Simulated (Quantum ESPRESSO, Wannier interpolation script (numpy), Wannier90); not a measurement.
# Spin Hall response of Ru, part 2 of 2

Aim: the intrinsic spin Hall conductivity of Ru and its change with filling.

Quantum ESPRESSO and Wannier90; PBE, plane waves, spinors with spin–orbit coupling; Wannier interpolation.

So far. Step 2 (Self-consistent run): The run, held to time reversal, converged; its Fermi energy lies at 23.82 eV on this program's zero.

### Step 7. Check of the interpolation

Level of this step: PBE plane-wave DFT on spinors with spin-orbit coupling, PseudoDojo norm-conserving fully relativistic potentials; Wannier interpolation (Wannier90).

Before any sum the model is held against the path.

File w.win:

```
(the same file with)
geninterp = true
```

Run with:

```console
$ OMP_NUM_THREADS=1 postw90.x w > geninterp.out
```

The program printed:

```text
[excerpt: banners, tables of k-points and intermediate centres left out]
                                    SYSTEM
                                    ------
                              Lattice Vectors (Ang)
                    a_1     2.705800   0.000000   0.000000
                    a_2    -1.352900   2.343292   0.000000
                    a_3     0.000000   0.000000   4.281900
                   Unit Cell Volume:      27.14929  (Ang^3)
                        Reciprocal-Space Vectors (Ang^-1)
                    b_1     2.322117   1.340675  -0.000000
                    b_2     0.000000   2.681350   0.000000
                    b_3     0.000000  -0.000000   1.467383
 *----------------------------------------------------------------------------*
 |   Site       Fractional Coordinate          Cartesian Coordinate (Ang)     |
 +----------------------------------------------------------------------------+
 | ru   1   0.33333   0.66667   0.25000   |   -0.00000   1.56219   1.07048    |
 | ru   2   0.66667   0.33333   0.75000   |    1.35290   0.78110   3.21143    |
 *----------------------------------------------------------------------------*
 *-------------------------------- POSTW90 -----------------------------------*
 |  Number of Wannier Functions               :                36             |
 |  Number of electrons per state             :                 1             |
 |  Scissor shift applied to conduction bands :             0.000             |
 |  Number of valence bands                   :       not defined             |
 |  Fermi energy (eV)                         :             0.000             |
 |  Output verbosity (1=low, 5=high)          :                 1             |
 |  Timing Level (1=low, 5=high)              :                 1             |
[... cut ...]
 *----------------------------------------------------------------------------*
 *----------------------------------------------------------------------------*
 *------------------------Generic Band Interpolation--------------------------*
 |  Compute Properties at given k-points      :                 T             |
 |  Calculate band gradients                  :                 F             |
 |  Write data into a single file             :                 T             |
 *----------------------------------------------------------------------------*
 *---------------------------------- K-MESH ----------------------------------*
 +----------------------------------------------------------------------------+
 |                    Distance to Nearest-Neighbour Shells                    |
 |                    ------------------------------------                    |
 |          Shell             Distance (Ang^-1)          Multiplicity         |
 |          -----             -----------------          ------------         |
 +----------------------------------------------------------------------------+
 | The b-vectors are chosen automatically                                     |
 | The following shells are used:                       1,  2                 |
 +----------------------------------------------------------------------------+
 |                        Shell   # Nearest-Neighbours                        |
 |                        -----   --------------------                        |
 |                          1               6                                 |
 |                          2               2                                 |
 +----------------------------------------------------------------------------+
 | Completeness relation is fully satisfied [Eq. (B1), PRB 56, 12847 (1997)]  |
 +----------------------------------------------------------------------------+
 |                  b_k Vectors (Ang^-1) and Weights (Ang^2)                  |
 |                  ----------------------------------------                  |
 |            No.         b_k(x)      b_k(y)      b_k(z)        w_b           |
 |            ---        --------------------------------     --------        |
 +----------------------------------------------------------------------------+
 |                           b_k Directions (Ang^-1)                          |
 |                           -----------------------                          |
 |            No.           x           y           z                         |
 |            ---        --------------------------------                     |
 +----------------------------------------------------------------------------+
 Reading restart information from file w.chk :
 written on   at 21:46:43 ... done
 *---------------------------------------------------------------------------*
 |                      Generic Band Interpolation routines                  |
 *---------------------------------------------------------------------------*
 |                                All done.                                  |
 *---------------------------------------------------------------------------*
 *===========================================================================*
 *===========================================================================*
 All done: postw90 exiting
```

Wannier model against the run's bands. The electronic bands at the labelled points (eV, zero at the Fermi level; # counts the bands kept):

| point | #13 | #14 | #15 | #16 | #17 | #18 | #19 | #20 |
| --- | --- | --- | --- | --- | --- | --- | --- | --- |
| Γ | -1.89 | -1.89 | -1.53 | -1.53 | -1.39 | -1.39 | 1.00 | 1.00 |
| halfway | -1.64 | -1.64 | -0.98 | -0.98 | -0.74 | -0.74 | -0.43 | -0.43 |
| M | -1.61 | -1.61 | 1.32 | 1.32 | 1.67 | 1.67 | 1.88 | 1.88 |
| halfway | -1.52 | -1.52 | 1.04 | 1.04 | 1.39 | 1.39 | 1.56 | 1.56 |
| K | -1.18 | -1.18 | 0.84 | 0.84 | 0.98 | 0.98 | 1.35 | 1.35 |
| halfway | -1.58 | -1.58 | -1.01 | -1.01 | -0.19 | -0.19 | 0.63 | 0.63 |
| Γ | -1.89 | -1.89 | -1.53 | -1.53 | -1.39 | -1.39 | 1.00 | 1.00 |
| halfway | -2.27 | -2.27 | -0.75 | -0.75 | -0.67 | -0.67 | -0.44 | -0.44 |
| A | -2.77 | -2.77 | -2.77 | -2.77 | 0.42 | 0.42 | 0.42 | 0.42 |
| halfway | -1.68 | -1.68 | -1.68 | -1.68 | 0.43 | 0.43 | 0.43 | 0.43 |
| L | 0.34 | 0.34 | 0.34 | 0.34 | 1.57 | 1.57 | 1.57 | 1.57 |

The same for DFT:

| point | #13 | #14 | #15 | #16 | #17 | #18 | #19 | #20 |
| --- | --- | --- | --- | --- | --- | --- | --- | --- |
| Γ | -1.89 | -1.89 | -1.53 | -1.53 | -1.39 | -1.39 | 1.00 | 1.00 |
| M | -1.61 | -1.61 | 1.32 | 1.32 | 1.67 | 1.67 | 1.88 | 1.88 |
| K | -1.18 | -1.18 | 0.84 | 0.84 | 0.98 | 0.98 | 1.35 | 1.35 |
| Γ | -1.89 | -1.89 | -1.53 | -1.53 | -1.39 | -1.39 | 1.00 | 1.00 |
| A | -2.73 | -2.73 | -2.73 | -2.73 | 0.41 | 0.41 | 0.41 | 0.41 |
| L | 0.35 | 0.35 | 0.35 | 0.35 | 1.57 | 1.57 | 1.57 | 1.57 |

Read from the output:

```
miss along the path near the Fermi energy, r.m.s.  : 0.0327 eV
miss along the path near the Fermi energy, largest : 0.2739 eV
```

### Step 8. Berry-phase sums

The spin Berry curvature peaks sharply where spin–orbit coupling splits states near the Fermi energy, so the sum is repeated on finer meshes, and a temperature smooths the occupation step.

A script takes Wannier90's subspace and gauge as they are, with no iterations of its own, and reads the exact spin matrices. Pairs of states closer than 0.02 eV are damped in the spin and orbital sums (the key broadening serves the optics alone). Meshes are rounded to multiples of the Wannier mesh, and the results are averaged over the point group, which imposes its zeros and equalities. 

File berry.in:

```
seed = w
model = wannier90
reduce_mesh = true
fermi_energy = 23.81730
temperature = 300
threads = 4
electrons = 16
meshes = 36 36 18  72 72 36  108 108 54
outer_window = 15.53 68.82
frozen_window = 15.53 26.82
broadening = 0.05
```

Run with:

```console
$ python berry.py berry.in
```

The program printed:

```text
Wannier interpolation of Berry-phase quantities

 bands 74, functions 36, k-points 108 (6 6 3), neighbours 8
 states in the outer window: 66 to 72; frozen: 20 to 24
 subspace: Omega_I = 28.6369 A^2 [...]; least singular value of the projections 8.76e-02; [...]; share on the trial orbitals 0.9919
 total spread 49.4208 A^2
   n      centre (A)                     spread (A^2)
   1    0.0000    1.5622    1.0705     2.0462
   2    0.0000    1.5622    1.0705     2.0462
   3    0.0000    1.5622    1.0705     2.1391
   4    0.0000    1.5622    1.0705     2.1391
   5    0.0000    1.6034    1.0705     2.1104
   6    0.0000    1.6034    1.0705     2.1104
[...]
sums are averaged over 48 operations of the point group (24 with time reversal)
 Fermi level of the model for 16 electrons at 300 K: 23.7261 eV (-91 meV from the typed one)
 model ready after 9 s

 anomalous Hall conductivity at the Fermi level (S/cm)
   mesh            T = 0: yz          zx          xy    |  T: yz          zx          xy       seconds   points summed
   36   36   18          0.0         0.0         0.0  |         0.0         0.0         0.0      16.8     23328
   72   72   36          0.0         0.0         0.0  |         0.0         0.0         0.0      10.4     14364
  108  108   54          0.0         0.0         0.0  |         0.0         0.0         0.0      27.7     39960
 mesh 36 36 18: spin Hall z:xy x:yz y:zx      60.9      94.4     145.6; orbital    6462.3    7697.1    5507.6; Nernst   0.000   0.000   0.000
 mesh 72 72 36: spin Hall z:xy x:yz y:zx      64.2     124.1     136.5; orbital    6409.9    7668.4    5549.5; Nernst   0.000   0.000   0.000
 mesh 108 108 54: spin Hall z:xy x:yz y:zx      59.0     125.3     141.3; orbital    6425.0    7668.6    5533.5; Nernst   0.000   0.000   0.000
 largest part removed by the averaging on the shifted mesh 36 36 18 (noise of model and mesh): ahc 0, shc 6, ohc 82

 at the Fermi level, T = 300 K: states below 15.999, density of states 1.638 /eV a cell
[...]
plasma energies xx yy zz (eV):    8.350    8.350    9.291
[...]
spin Hall conductivity ((hbar/e) S/cm); rows current, columns field
   x         0.0        0.0        0.0
             0.0        0.0      125.3
             0.0     -141.3        0.0
   y         0.0        0.0     -125.3
             0.0        0.0        0.0
           141.3        0.0        0.0
   z         0.0       59.0        0.0
           -59.0        0.0        0.0
             0.0        0.0        0.0
 orbital (atom-centred) Hall conductivity ((hbar/e) S/cm); rows current, columns field
   x         0.0        0.0        0.0
             0.0        0.0     7668.6
             0.0    -5533.5        0.0
   y         0.0        0.0    -7668.6
             0.0        0.0        0.0
          5533.5        0.0        0.0
   z         0.0     6425.0        0.0
         -6425.0        0.0        0.0
             0.0        0.0        0.0
[...]
done after 64 s
```

The job ended after 65 s (4 threads; peak memory 0.49 GiB; 4.1 min of CPU time).

Counting electrons on the dense mesh moves the Fermi energy by -91 meV from the typed one; the mesh and smearing of the self-consistent run and the miss of the model all enter. All sums of the script use the moved value.

The model follows the run's bands within 1.5 eV of the Fermi energy to 33 meV r.m.s. and 274 meV at worst, inside the 50 and 400 meV that were set as limits.

On the meshes from coarse to fine the spin Hall component z:xy at 300 K reads 61, 64 and 59 (hbar/e) S/cm. The last step changes it by about 9 %.

T = 300 K, mesh [108, 108, 54]. The spin Hall conductivity by shift of the Fermi energy, zero at the neutral filling; values in (hbar/e) S/cm:

| shift of the Fermi energy (eV) | z:xy | x:yz | y:zx |
| --- | --- | --- | --- |
| -1.50 | -209 | -192 | -242 |
| -1.40 | -228 | -202 | -291 |
| -1.30 | -333 | -203 | -253 |
| -1.20 | -329 | -4.4 | -86.2 |
| -1.10 | -226 | 155 | -5.1 |
| -1.00 | -258 | 139 | -34.6 |
| -0.90 | -325 | 141 | 70 |
| -0.80 | -285 | 176 | 179 |
| -0.65 | -191 | 278 | 339 |
| -0.55 | -165 | 297 | 399 |
| -0.45 | -176 | 121 | 255 |
| -0.35 | -150 | -1.6 | 122 |
| -0.25 | -102 | -0.5 | 109 |
| -0.15 | -45 | 34.7 | 118 |
| -0.05 | 22.3 | 87.4 | 132 |
| 0.00 | 59 | 125 | 141 |
| 0.05 | 92 | 161 | 151 |
| 0.15 | 150 | 204 | 167 |
| 0.25 | 196 | 221 | 180 |
| 0.35 | 238 | 224 | 194 |
| 0.45 | 258 | 218 | 211 |
| 0.55 | 301 | 347 | 309 |
| 0.65 | 356 | 528 | 496 |
| 0.80 | 330 | 557 | 560 |
| 0.90 | 209 | 485 | 540 |
| 1.00 | 91.7 | 598 | 624 |
| 1.10 | 175 | 648 | 670 |
| 1.20 | 651 | 669 | 709 |
| 1.30 | 758 | 753 | 810 |
| 1.40 | 807 | 895 | 1006 |
| 1.50 | 1000 | 1053 | 1242 |

### Step 9. Spin Hall conductivity by postw90

postw90 gives one component by its own formula, as a check of size and sign.

File w.win:

```
(the same file with)
berry = true
berry_task = shc
shc_method = qiao
berry_kmesh = 24 24 12
shc_alpha = 1
shc_beta = 2
shc_gamma = 3
kubo_adpt_smr = false
kubo_smr_fixed_en_width = 0.1
fermi_energy_min = 22.8173
fermi_energy_max = 24.8173
fermi_energy_step = 0.1
```

Run with:

```console
$ OMP_NUM_THREADS=1 mpirun -n 4 postw90.x w > shc.out
```

The program printed:

```text
[excerpt: banners, tables of k-points and intermediate centres left out]
                                    SYSTEM
                                    ------
                              Lattice Vectors (Ang)
                    a_1     2.705800   0.000000   0.000000
                    a_2    -1.352900   2.343292   0.000000
                    a_3     0.000000   0.000000   4.281900
                   Unit Cell Volume:      27.14929  (Ang^3)
                        Reciprocal-Space Vectors (Ang^-1)
                    b_1     2.322117   1.340675  -0.000000
                    b_2     0.000000   2.681350   0.000000
                    b_3     0.000000  -0.000000   1.467383
 *----------------------------------------------------------------------------*
 |   Site       Fractional Coordinate          Cartesian Coordinate (Ang)     |
 +----------------------------------------------------------------------------+
 | ru   1   0.33333   0.66667   0.25000   |   -0.00000   1.56219   1.07048    |
 | ru   2   0.66667   0.33333   0.75000   |    1.35290   0.78110   3.21143    |
 *----------------------------------------------------------------------------*
 *-------------------------------- POSTW90 -----------------------------------*
 |  Number of Wannier Functions               :                36             |
 |  Number of electrons per state             :                 1             |
 |  Scissor shift applied to conduction bands :             0.000             |
 |  Number of valence bands                   :       not defined             |
 |  Fermi energy     :      21 steps from   22.817 to   24.817 eV             |
 |  Output verbosity (1=low, 5=high)          :                 1             |
 |  Timing Level (1=low, 5=high)              :                 1             |
[... cut ...]
 +----------------------------------------------------------------------------+
 | Completeness relation is fully satisfied [Eq. (B1), PRB 56, 12847 (1997)]  |
 +----------------------------------------------------------------------------+
 |                  b_k Vectors (Ang^-1) and Weights (Ang^2)                  |
 |                  ----------------------------------------                  |
 |            No.         b_k(x)      b_k(y)      b_k(z)        w_b           |
 |            ---        --------------------------------     --------        |
 +----------------------------------------------------------------------------+
 |                           b_k Directions (Ang^-1)                          |
 |                           -----------------------                          |
 |            No.           x           y           z                         |
 |            ---        --------------------------------                     |
 +----------------------------------------------------------------------------+
 Reading restart information from file w.chk :
 written on   at 21:46:43 ... done
 Reading overlaps from w.mmn in get_AA_R
 Reading spin matrices from w.spn in get_SS_R : Created
 Reading spin matrices from w.spn in get_SHC_R : Created
 Reading overlaps from w.mmn in get_SHC_R
 Properties calculated in module  b e r r y
   * Spin Hall Conductivity
     Qiao's SHC (Phys.Rev.B 98.214402)
     Fermi energy scan
 Calculation started
   k-points       wall      diff
 Interpolation grid: 24 24 12
 Using fixed smearing
       fixed smearing width    0.100 eV
 Output data files related to Spin Hall conductivity:
   * w-shc-fermiscan.dat
 All done: postw90 exiting
```

T = 0 K, mesh [24, 24, 12]. The spin Hall conductivity, z:xy by shift of the Fermi energy, zero at the Fermi energy typed for the model:

| shift of the Fermi energy (eV) | spin Hall conductivity, z:xy ((hbar/e) S/cm) |
| --- | --- |
| -1.000 | -197 |
| -0.900 | -166 |
| -0.800 | -521 |
| -0.700 | -353 |
| -0.600 | -120 |
| -0.500 | -168 |
| -0.400 | -73.5 |
| -0.300 | -21.9 |
| -0.200 | -76.2 |
| -0.100 | 65.6 |
| 0.000 | 126 |
| 0.100 | 77.7 |
| 0.200 | 164 |
| 0.300 | 197 |
| 0.400 | 146 |
| 0.500 | 760 |
| 0.600 | 376 |
| 0.700 | 232 |
| 0.800 | 229 |
| 0.900 | -56.4 |
| 1.000 | 414 |

The scan is centred on the Fermi energy typed for the model. At zero temperature and on this coarse mesh it is a rough check: at zero shift it gives 126, and the dense sum at 300 K gave 59 for this component, at a Fermi energy moved by -91 meV. The two also damp close pairs of states differently (0.1 and 0.02 eV), which matters where spin–orbit splittings are that small.

### Step 10. Size in conductance quanta

The volume an atom is 13.57 Å³, and its cube root, d = 2.39 Å, serves as a length scale. One conductance quantum over that length gives (e²/h)/d = 3.874×10⁻⁵ S / 2.39×10⁻⁸ cm = 1621 S/cm. The computed 59 (ħ/e) × S/cm is 0.04 of that. For a sample with a resistivity of 50 μΩ cm (σ = 2×10⁴ S/cm, a value assumed for the example) the spin Hall angle, θ = (2e/ħ) σ_s/σ, would be 2 × 59/20000 = 0.59 %; authors who leave out the factor 2 quote half of that.

### Step 11. Outcome

| Quantity | Value |
| --- | --- |
| spin Hall conductivity z:xy (spin:current,field) at 300 K | 59 (hbar/e) S/cm |
| Wannier functions | 36, miss along the path 33 meV r.m.s. near the Fermi energy |

The spin Hall conductivity z:xy is 59 (hbar/e) S/cm, a small value. Within ±1.0 eV this spin Hall component is largest in size, about 360, with the Fermi energy shifted by 0.70 eV, and it changes sign in that range; away from zero shift the mesh wasn't checked. The largest component of the tensor is another one, x:zy with -141 on the last mesh and -136 on the one before. Only the intrinsic part is computed; wherever there are carriers, scattering adds side-jump and skew parts of either sign.

[Logs and program files are shortened in this print: banners, set-up blocks, solver, clock and traceback lines can be left out without a mark of their own.]

[Logs are printed without paths, hosts, clocks, repeated set-up lines and the standing remarks that a program may print on its own settings, such as how far it seeks lower states.]

[Hosts, paths, dates, database ids (printed as entryN), source tags and the programs' standing remarks are cut or masked in the printed files.]

[Where a cell is said to come from a database of computed structures, the database is the Materials Project.]

[Lattice constants of own cells that a recipe calls measured were typed without a cited source.]

[This study's Quantum ESPRESSO runs used version 7.5.]
